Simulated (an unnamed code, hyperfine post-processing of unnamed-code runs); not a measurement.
# From spin density to shift: 31P in Cu2P2O7

A spin-polarised calculation (DFT, PBEsol+U, plane-wave PAW, default files (PAW set soft_2), collinear spin, scalar-relativistic; the unnamed code) with all Cu moments parallel (S = 0.5 each) puts a spin density ρ↑ − ρ↓ of 0.1312 e/Å³, counted along the moments, at one P nucleus (4 Cu through links of 129 to 134° (4)). Take g = 2, spin-only moments and Θ = 0 K (a pure Curie law); γ/2π of 31P is 17.2515 MHz/T.

**Task.** Find the contact field, the hyperfine constant and the contact shift at 340 K and 380 K, supposing that the crystal is a paramagnet with these local moments at both.

1. A spin density ρ_s carries a moment density μB ρ_s, and the contact field is B_c = (2μ₀/3) μB ρ_s. For 1 e/Å³ that is 7.769 T, so B_c = 1.019 T.

2. With H = A S·I summed over the ions, A = γB_c/(2πS) = 17.2515 × 1.019 / 0.5 = 35.2 MHz.

3. In a field B0 the paramagnet reaches only a fraction of saturation, M/M_sat = g μB (S + 1) B0 / [3 k_B (T − Θ)]. At 340 K this is 1.9756e-03 per tesla, or 0.464 % at 2.35 T.

4. The shift is that fraction of B_c over B0, so B0 drops out: δ = 1.019 × 1.9756e-03 × 10⁶ = 2010 ppm at 340 K.

5. At 380 K it scales by (340 − Θ)/(380 − Θ) = 0.895, to 1800 ppm.

6. The sign says that the spin at the nucleus is parallel to the Cu moments, as where half-filled orbitals delocalise onto the site. Over this level and the 1 other of the session's ladder with the same moment and an open gap (any hybrids aside), the field runs from 0.756 to 1.02 T. Spin flips in this cell gave a rough Θ of -114 K, not relied on, which would scale the first shift by 0.75. Orbital and pseudocontact parts are not included.

The run (unnamed code, SCF and fields at the nuclei, PBEsol+U, spin-polarised, Cu2P2O7, 11 atoms, k-mesh 4×4×5, cutoff 420 eV) took 37 s on 4 threads of Intel Xeon at 2.80GHz (Skylake/Cascade Lake), shared host.

[Hosts, paths, dates, database ids (printed as entryN), source tags and the programs' standing remarks are cut or masked in the printed files.]
